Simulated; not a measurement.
## Ag (Fm-3m) as a conductor: channels at the Fermi level

Is Ag (Fm-3m) a good ballistic conductor?

Method: plane-wave DFT, PBE, PAW files; ballistic transport by layer matching (Landauer), zero bias.

This is a report of a sequence of runs, with most program output left out.

## Step 1: The structure

It takes space group Fm-3m (No. 225, cubic). Conventional cell: a = 4.085 Å, b = 4.085 Å, c = 4.085 Å, α = 90.00°, β = 90.00°, γ = 90.00°. Ag has 12 Ag at 2.89 Å nearest.

## Step 2: The bulk crystal

A single point of the primitive cell comes first: the pressure and the density of states show where the cell and the Fermi level stand, and the states by energy give velocity sums over the whole Fermi surface.

input.yaml

```yaml
crystal:
  lattice:
    - [0.0, 2.04275, 2.04275]
    - [2.04275, 0.0, 2.04275]
    - [2.04275, 2.04275, 0.0]
  atoms:
    - { symbol: Ag, position: [0.0, 0.0, 0.0] }
hamiltonian:
  xc: pbe
scf:
  occupations: { method: fermi_dirac, width: 0.05 }
kpoints:
  mp_grid: { grid: [17, 17, 17] }
output:
  states_by_energy: { minimum_broadening: 0.025 }
  dos: { projected: false, e_range: [-8, 6], de: 0.05 }
  forces: true
  stress: true
```

Started as:

```bash
$ dft run input.yaml --threads 2 --pin off --max-ram 4096MiB --backend cpu --events-out ev --progress --plain --runs-dir out
```

Run time: 2.1 min. Hardware: 2 threads of Arm Neoverse N1, shared host; peak memory 0.9 GiB; 3.9 min of CPU time.

This step gave:

```yaml
free_energy: -7590.5402 eV
energy_at_zero_smearing: -7590.5385 eV
fermi_energy: 17.47 eV
pressure: 4.701 GPa
```

The density of states has structure finer than the step of the table below, so its rows give means over 0.5 eV, whole bins alone (the curve runs from -8 to 6 eV). Peaks (eV: height): -6.00: 4.21, -4.65: 5.96, -3.85: 3.39, -3.10: 5.02.

Cut short of the highest computed levels, where the bands run out. Table of density of states by energy, zero at the Fermi level; means over each step:

energy (eV), density of states (states/eV a cell) and a bar:
```
     -7.5       0.06 
     -7.0       0.11 
     -6.5       0.73 ######
     -6.0       3.10 ############################
     -5.5       2.34 #####################
     -5.0       2.67 ########################
     -4.5       3.37 ##############################
     -4.0       3.08 ###########################
     -3.5       2.68 ########################
     -3.0       2.57 #######################
     -2.5       0.22 #
     -2.0       0.22 #
     -1.5       0.23 ##
     -1.0       0.24 ##
     -0.5       0.26 ##
      0.0       0.27 ##
      0.5       0.27 ##
      1.0       0.27 ##
      1.5       0.27 ##
      2.0       0.25 ##
      2.5       0.23 ##
      3.0       0.20 #
      3.5       0.20 #
      4.0       0.34 ###
      4.5       0.30 ##
      5.0       0.31 ##
      5.5       0.30 ##
```

The pressure of 4.7 GPa shows that this functional would expand the cell, by an amount that the stiffness sets; the lattice is kept as given.

## Step 3: Current along the normal of (100)

The cell is set up so that its first two vectors span the (100) plane. A perfect crystal passes every channel, so the count of right-moving states at the Fermi level is the result. The mesh across the current, 32×32, is finer than the density's, because channels open and close sharply across the zone. Energies from -1 to 1 eV in steps of 0.036 eV cover the slope of the Fermi function at 300 K, so the program can form a conductance.

System of this step: Ag. It takes space group Fm-3m (No. 225, cubic). Conventional cell: a = 4.085 Å, b = 4.085 Å, c = 4.085 Å, α = 90.00°, β = 90.00°, γ = 90.00°. Ag has 12 Ag at 2.89 Å nearest. built on the (1 0 0) plane.

input.yaml

```yaml
crystal:
  lattice:
    - [2.8888847545, 0.0, 0.0]
    - [0.0, 2.8888847545, 0.0]
    - [0.0, 0.0, 4.0855]
  atoms:
    - { symbol: Ag, position: [0.0, 0.0, 0.0] }
    - { symbol: Ag, position: [0.5, 0.5, 0.5] }
hamiltonian:
  xc: pbe
scf:
  occupations: { method: fermi_dirac, width: 0.05 }
kpoints:
  mp_grid: { grid: [14, 14, 10] }
output:
  transmission: { leads: [[0, 0]], kmesh: [32, 32], e_range: [-1.0, 1.0], de: 0.036 }
```

Run time: 5.8 min. Hardware: 2 threads; peak memory 0.38 GiB.

Numbers from this step:

- free energy: -15181.0877 eV
- energy at zero smearing: -15181.0857 eV
- Fermi energy: 17.39 eV
- cell area: 8.346 Å²
- ballistic conductance of the lead: 8.58e14 S/m²
- estimated errors of the lead's conductance: 0, 2.8, 0.5 % (band edges, k-mesh, distance from neutral)
- lead conductance per cell: 0.9247 G₀

Per spin. The open channels, zone mean, lead by energy, zero at the Fermi level:

```
energy (eV)  open channels, zone mean, lead
     -1.000                           0.786
     -0.964                           0.794
     -0.892                           0.810
     -0.856                           0.817
     -0.784                           0.817
     -0.748                           0.825
     -0.676                           0.833
     -0.640                           0.833
     -0.568                           0.849
     -0.532                           0.860
     -0.460                           0.868
     -0.424                           0.880
     -0.352                           0.888
     -0.316                           0.888
     -0.244                           0.903
     -0.208                           0.907
     -0.136                           0.899
     -0.100                           0.915
     -0.028                           0.923
      0.008                           0.923
      0.080                           0.942
      0.116                           0.950
      0.188                           0.935
      0.224                           0.942
      0.296                           0.942
      0.332                           0.942
      0.404                           0.950
      0.440                           0.958
      0.512                           0.942
      0.548                           0.942
      0.620                           0.962
      0.656                           0.962
      0.728                           0.974
      0.764                           0.974
      0.836                           0.966
      0.872                           0.974
      0.944                           0.958
      0.980                           0.966
```

Open channels over k1 and k2. At 0.0080 eV from the Fermi level.

Values, 12 rows by 16 columns, each cell a mean:
```
0.00 0.13 0.63 1.00 1.00 1.00 1.00 1.00 1.00 1.00 1.00 1.00 1.00 0.81 0.44 0.00
0.06 0.94 1.00 1.00 1.00 1.00 1.00 1.00 1.00 1.00 1.00 1.00 1.00 1.00 1.00 0.50
0.50 1.00 1.00 1.00 1.00 1.00 1.00 1.00 1.00 1.00 1.00 1.00 1.00 1.00 1.00 1.00
1.13 1.00 1.00 1.00 1.00 1.00 1.00 1.00 1.00 1.00 1.00 1.00 1.00 1.00 1.00 1.00
1.37 1.00 1.00 1.00 1.00 1.00 1.00 1.00 1.00 1.00 1.00 1.00 1.00 1.00 1.00 1.00
0.50 1.00 1.00 1.00 1.00 1.00 1.00 1.00 1.00 1.00 1.00 1.00 1.00 1.00 1.00 1.00
0.75 1.00 1.00 1.00 1.00 1.00 1.00 1.00 1.00 1.00 1.00 1.00 1.00 1.00 1.00 1.00
1.50 1.00 1.00 1.00 1.00 1.00 1.00 1.00 1.00 1.00 1.00 1.00 1.00 1.00 1.00 1.00
0.75 1.00 1.00 1.00 1.00 1.00 1.00 1.00 1.00 1.00 1.00 1.00 1.00 1.00 1.00 1.00
0.38 1.00 1.00 1.00 1.00 1.00 1.00 1.00 1.00 1.00 1.00 1.00 1.00 1.00 1.00 0.88
0.00 0.69 1.00 1.00 1.00 1.00 1.00 1.00 1.00 1.00 1.00 1.00 1.00 1.00 0.94 0.25
0.00 0.00 0.25 0.62 0.62 1.38 1.38 0.62 0.62 1.00 1.38 1.00 0.62 0.44 0.12 0.00
```
Columns: k1 (b1) from -0.5 to 0.469; rows upwards: k2 (b2) from -0.5 to 0.469.

K parallel (0, 0); listed up to 1.5 Å⁻¹. Table of Im kz of the slowest decaying states by energy, zero at the Fermi level:

```
energy (eV)  decay 1 (Å⁻¹)  decay 2 (Å⁻¹)  decay 3 (Å⁻¹)  decay 4 (Å⁻¹)
     -1.000          0.630           1.00           1.03           1.14
     -0.892          0.641           1.02           1.04           1.16
     -0.784          0.652           1.04           1.05           1.18
     -0.712          0.659           1.05           1.05           1.19
     -0.604          0.669           1.06           1.07           1.20
     -0.496          0.678           1.06           1.09           1.22
     -0.388          0.686           1.07           1.11           1.23
     -0.316          0.691           1.07           1.13           1.24
     -0.208          0.699           1.08           1.15           1.25
     -0.100          0.706           1.08           1.17           1.27
      0.008          0.712           1.09           1.20           1.28
      0.116          0.718           1.09           1.23           1.29
      0.188          0.722           1.09           1.26           1.30
      0.296          0.727           1.10           1.31           1.34
      0.404          0.732           1.10           1.32           1.34
      0.512          0.737           1.11           1.33           1.34
      0.584          0.740           1.11           1.33           1.34
      0.692          0.744           1.11           1.34           1.34
      0.800          0.747           1.12           1.34           1.35
      0.908          0.751           1.12           1.34           1.36
```

The program's largest error estimate for it is 2.8 %, from the k-mesh.

By hand: G/A = G0 N/A = 7.748×10⁻⁵ S × 0.9247 / 8.346×10⁻²⁰ m² = 0.858×10¹⁵ S/m², with N the thermal mean of the channels per spin.

## Step 4: Current along the normal of (110)

The cell is set up so that its first two vectors span the (110) plane. A perfect crystal passes every channel, so the count of right-moving states at the Fermi level is the result.

This run holds the same structure in another cell (b 2.889 → 4.085 Å, c 4.085 → 2.889 Å).

input.yaml

```yaml
crystal:
  lattice:
    - [2.8888847545, 0.0, 0.0]
    - [0.0, 4.0855, 0.0]
    - [0.0, 0.0, 2.8888847545]
  atoms:
    - { symbol: Ag, position: [0.0, 0.0, 0.0] }
    - { symbol: Ag, position: [0.5, 0.5, 0.5] }
hamiltonian:
  xc: pbe
scf:
  occupations: { method: fermi_dirac, width: 0.05 }
kpoints:
  mp_grid: { grid: [14, 10, 14] }
output:
  transmission: { leads: [[0, 0]], kmesh: [32, 24], e_range: [-1.0, 1.0], de: 0.036 }
```

The job ended after 15 min (2 threads; peak memory 0.44 GiB; 28 min of CPU time).

Numbers from this step:

```
cell area                                  : 11.80 Å²
ballistic conductance of the lead          : 9.01e14 S/m²
estimated errors of the lead's conductance : 0, 2.6, 0.3 % (band edges, k-mesh, distance from neutral)
lead conductance per cell                  : 1.373 G₀
```

Per spin. The open channels, zone mean, lead by energy, zero at the Fermi level:

```
energy (eV)  open channels, zone mean, lead
     -1.000                            1.18
     -0.928                            1.19
     -0.856                            1.20
     -0.784                            1.21
     -0.712                            1.23
     -0.676                            1.24
     -0.604                            1.25
     -0.532                            1.28
     -0.460                            1.33
     -0.388                            1.34
     -0.316                            1.35
     -0.244                            1.35
     -0.172                            1.36
     -0.100                            1.36
     -0.028                            1.37
      0.008                            1.37
      0.080                            1.39
      0.152                            1.43
      0.224                            1.41
      0.296                            1.43
      0.368                            1.43
      0.440                            1.42
      0.512                            1.42
      0.584                            1.41
      0.656                            1.42
      0.692                            1.43
      0.764                            1.45
      0.836                            1.47
      0.908                            1.46
      0.980                            1.45
```

Open channels over k1 and k2. At 0.0080 eV from the Fermi level.

Ten even steps from '0' (0.00) to '9' (2.00):
```
99999999999999000009999999999999
99999999999999990999999999999999
99555599999999999999999999955559
95555555999999999999999995555555
95555555559999999999999555555555
95555555555999999999995555555555
95555555555559999999555555555555
95555555555555555555555555555555
95555555555555555555555555555555
95555555555555555555555555555555
95555555555555555555555555555555
95555555555555555555555555555555
95555555555555555555555555555555
95555555555555555555555555555555
95555555555555555555555555555555
95555555555555555555555555555555
95555555555559999999555555555555
95555555555999999999995555555555
95555555559999999999999555555555
95555555999999999999999995555555
99555599999999999999999999955559
99999999999999990999999999999999
99999999999999000009999999999999
99999999999999000009999999999999
```
Columns: k1 (b1) from -0.5 to 0.469; rows upwards: k2 (b2) from -0.5 to 0.458.

K parallel (0, 0); listed up to 1.5 Å⁻¹. Im kz of the slowest decaying states against energy, zero at the Fermi level:

```
energy (eV)  decay 1 (Å⁻¹)  decay 2 (Å⁻¹)  decay 3 (Å⁻¹)  decay 4 (Å⁻¹)
     -1.000          0.322          0.686          0.746          0.947
     -0.928          0.323          0.692          0.749          0.952
     -0.856          0.323          0.698          0.751          0.957
     -0.748          0.323          0.707          0.756          0.964
     -0.676          0.322          0.712          0.758          0.969
     -0.604          0.321          0.717          0.761          0.973
     -0.532          0.320          0.722          0.763          0.977
     -0.460          0.318          0.727          0.765          0.981
     -0.352          0.315          0.734          0.769          0.987
     -0.280          0.313          0.738          0.771          0.991
     -0.208          0.310          0.742          0.773          0.994
     -0.136          0.307          0.746          0.775          0.998
     -0.064          0.303          0.749          0.777           1.00
      0.008          0.300          0.753          0.778           1.00
      0.044          0.298          0.754          0.779           1.01
      0.116          0.293          0.757          0.781           1.01
      0.188          0.289          0.760          0.782           1.01
      0.260          0.284          0.763          0.784           1.01
      0.332          0.278          0.766          0.785           1.02
      0.440          0.269          0.770          0.787           1.02
      0.512          0.262          0.772          0.789           1.02
      0.584          0.255          0.774          0.790           1.02
      0.656          0.248          0.776          0.791           1.03
      0.728          0.240          0.778          0.792           1.03
      0.836          0.226          0.781          0.793           1.03
      0.908          0.216          0.782          0.794           1.03
      0.980          0.206          0.784          0.795           1.03
```

The ballistic conductance of the lead is 9.0e14 S/m², 5.0 % over the 8.6e14 S/m² of the last finished run, no more than the error estimates, leads' steps apart, of 2.8 and 2.6 % together.

## Step 5: Current along the normal of (111)

The cell is set up so that its first two vectors span the (111) plane. A perfect crystal passes every channel, so the count of right-moving states at the Fermi level is the result.

System of this step: Ag. The structure is cubic, space group Fm-3m (No. 225). Conventional cell: a = 4.085 Å, b = 4.085 Å, c = 4.085 Å, α = 90.00°, β = 90.00°, γ = 90.00°. Nearest to Ag lie 12 Ag at 2.89 Å. built on the (1 1 1) plane.

input.yaml

```yaml
crystal:
  lattice:
    - [2.8888847545, 0.0, 0.0]
    - [-1.4444423773, 2.501847586, 0.0]
    - [0.0, 0.0, 7.0762935743]
  atoms:
    - { symbol: Ag, position: [0.0, 0.0, 0.0] }
    - { symbol: Ag, position: [0.3333333333, 0.6666666667, 0.3333333333] }
    - { symbol: Ag, position: [0.6666666667, 0.3333333333, 0.6666666667] }
hamiltonian:
  xc: pbe
scf:
  occupations: { method: fermi_dirac, width: 0.05 }
kpoints:
  mp_grid: { grid: [16, 16, 6] }
output:
  transmission: { leads: [[0, 0]], kmesh: [36, 36], e_range: [-1.0, 1.0], de: 0.036 }
```

Wall time 5 min (2 threads); peak memory 0.43 GiB.

This step gave:

```
free energy                                : -22771.6339 eV
energy at zero smearing                    : -22771.6306 eV
Fermi energy                               : 17.40 eV
cell area                                  : 7.228 Å²
ballistic conductance of the lead          : 8.65e14 S/m²
estimated errors of the lead's conductance : 0, 1.3, 1.1 % (band edges, k-mesh, distance from neutral)
lead conductance per cell                  : 0.8073 G₀
```

Per spin. Open channels, zone mean, lead against energy, zero at the Fermi level:

```
energy (eV)  open channels, zone mean, lead
     -1.000                           0.686
     -0.892                           0.695
     -0.820                           0.704
     -0.712                           0.704
     -0.640                           0.709
     -0.532                           0.742
     -0.424                           0.789
     -0.352                           0.785
     -0.244                           0.785
     -0.136                           0.780
     -0.064                           0.780
      0.008                           0.808
      0.044                           0.826
      0.116                           0.836
      0.224                           0.831
      0.332                           0.831
      0.404                           0.822
      0.512                           0.817
      0.620                           0.868
      0.692                           0.859
      0.800                           0.850
      0.872                           0.850
      0.980                           0.845
```

Open channels over k1 and k2. At 0.0080 eV from the Fermi level.

Ten even steps from '_' (0.00) to '@' (1.00), each cell a mean:
```
@@@@@@@@@@@@@@@@@@@@@@@@@@@@@@@@@@@@@@@@@@@@________********________**@@
@@@@@@@@@@@@@@@@@@@@@@@@@@@@@@@@@@@@@@@@@@@@..________________________::
@@@@@@@@@@@@@@@@@@@@@@@@@@@@@@@@@@@@@@@@@@@@@@++________________________
@@@@@@@@@@@@@@@@@@@@@@@@@@@@@@@@@@@@@@@@@@@@@@@@@@----________________--
@@@@@@@@@@@@@@@@@@@@@@@@@@@@@@@@@@@@@@@@@@@@@@@@@@@@@@##..____________@@
@@@@@@@@@@@@@@@@@@@@@@@@@@@@@@@@@@@@@@@@@@@@@@@@@@@@@@@@@@==__________@@
@@@@@@@@@@@@@@@@@@@@@@@@@@@@@@@@@@@@@@@@@@@@@@@@@@@@@@@@@@@@::________..
@@@@@@@@@@@@@@@@@@@@@@@@@@@@@@@@@@@@@@@@@@@@@@@@@@@@@@@@@@@@@@**________
@@@@@@@@@@@@@@@@@@@@@@@@@@@@@@@@@@@@@@@@@@@@@@@@@@@@@@@@@@@@@@@@@@======
@@@@@@@@@@@@@@@@@@@@@@@@@@@@@@@@......##@@@@@@@@@@@@@@@@@@@@@@@@@@@@@@@@
@@@@@@@@@@@@@@@@@@@@@@@@@@@@@@@@________--@@@@@@@@@@@@@@@@@@@@@@@@@@@@@@
@@@@@@@@@@@@@@@@@@@@@@@@@@@@@@@@@@--______@@@@@@@@@@@@@@@@@@@@@@@@@@@@@@
@@%%%%%%@@@@@@@@@@@@@@@@@@@@@@@@@@@@######@@@@@@@@@@@@@@@@@@@@@@@@@@@@@@
@@______==@@@@@@@@@@@@@@@@@@@@@@@@@@@@@@@@@@@@@@@@@@@@@@@@@@@@@@@@@@@@@@
@@__________**@@@@@@@@@@@@@@@@@@@@@@@@@@@@@@@@@@@@@@@@@@@@@@@@@@@@@@@@@@
@@##__________%%@@@@@@@@@@@@@@@@@@@@@@@@@@@@@@@@@@@@@@@@@@@@@@@@@@@@@@@@
@@@@____________==@@@@@@@@@@@@@@@@@@@@@@@@@@@@@@@@@@@@@@@@@@@@@@@@@@@@@@
@@##______________..####@@@@@@@@@@@@@@@@@@@@@@@@@@@@@@@@@@@@@@@@@@@@@@@@
@@______________________--@@@@@@@@@@@@@@@@@@@@@@@@@@@@@@@@@@@@@@@@@@@@@@
@@__________________________++@@@@@@@@@@@@@@@@@@@@@@@@@@@@@@@@@@@@@@@@@@
@@%%::________::::::::________@@@@@@@@@@@@@@@@@@@@@@@@@@@@@@@@@@@@@@@@@@
@@@@@@********@@@@@@@@********@@@@@@@@@@@@@@@@@@@@@@@@@@@@@@@@@@@@@@@@@@
```
Columns: k1 (b1) from -0.5 to 0.472; rows upwards: k2 (b2) from -0.5 to 0.472.

K parallel (0, 0); listed up to 1.5 Å⁻¹. The Im kz of the slowest decaying states by energy, zero at the Fermi level:

```
energy (eV)  decay 1 (Å⁻¹)  decay 2 (Å⁻¹)  decay 3 (Å⁻¹)  decay 4 (Å⁻¹)
     -1.000          0.734          0.979           1.09              -
     -0.892          0.746          0.984           1.10              -
     -0.784          0.758          0.989           1.10              -
     -0.712          0.766          0.992           1.11              -
     -0.604          0.776          0.996           1.12              -
     -0.496          0.786           1.00           1.13              -
     -0.388         0.0388          0.796           1.00           1.13
     -0.316         0.0596          0.802           1.01           1.14
     -0.208         0.0803          0.811           1.01           1.14
     -0.100         0.0956          0.819           1.01           1.15
      0.008          0.108          0.827           1.02           1.16
      0.116          0.118          0.835           1.02           1.16
      0.188          0.124          0.840           1.02           1.17
      0.296          0.131          0.847           1.02           1.17
      0.404          0.138          0.854           1.03           1.18
      0.512          0.144          0.860           1.03           1.18
      0.584          0.147          0.864           1.03           1.19
      0.692          0.151          0.870           1.03           1.19
      0.800          0.155          0.876           1.03           1.19
      0.908          0.158          0.881           1.04           1.20
```

The ballistic conductance of the lead is 8.7e14 S/m², 4.0 % under the 9.0e14 S/m² of the last finished run.

[end of part 1 of 2]

[Logs are printed without paths, hosts, clocks, repeated set-up lines and the standing remarks that a program may print on its own settings, such as how far it seeks lower states.]

[Hosts, paths, dates, database ids (printed as entryN), source tags and the programs' standing remarks are cut or masked in the printed files.]
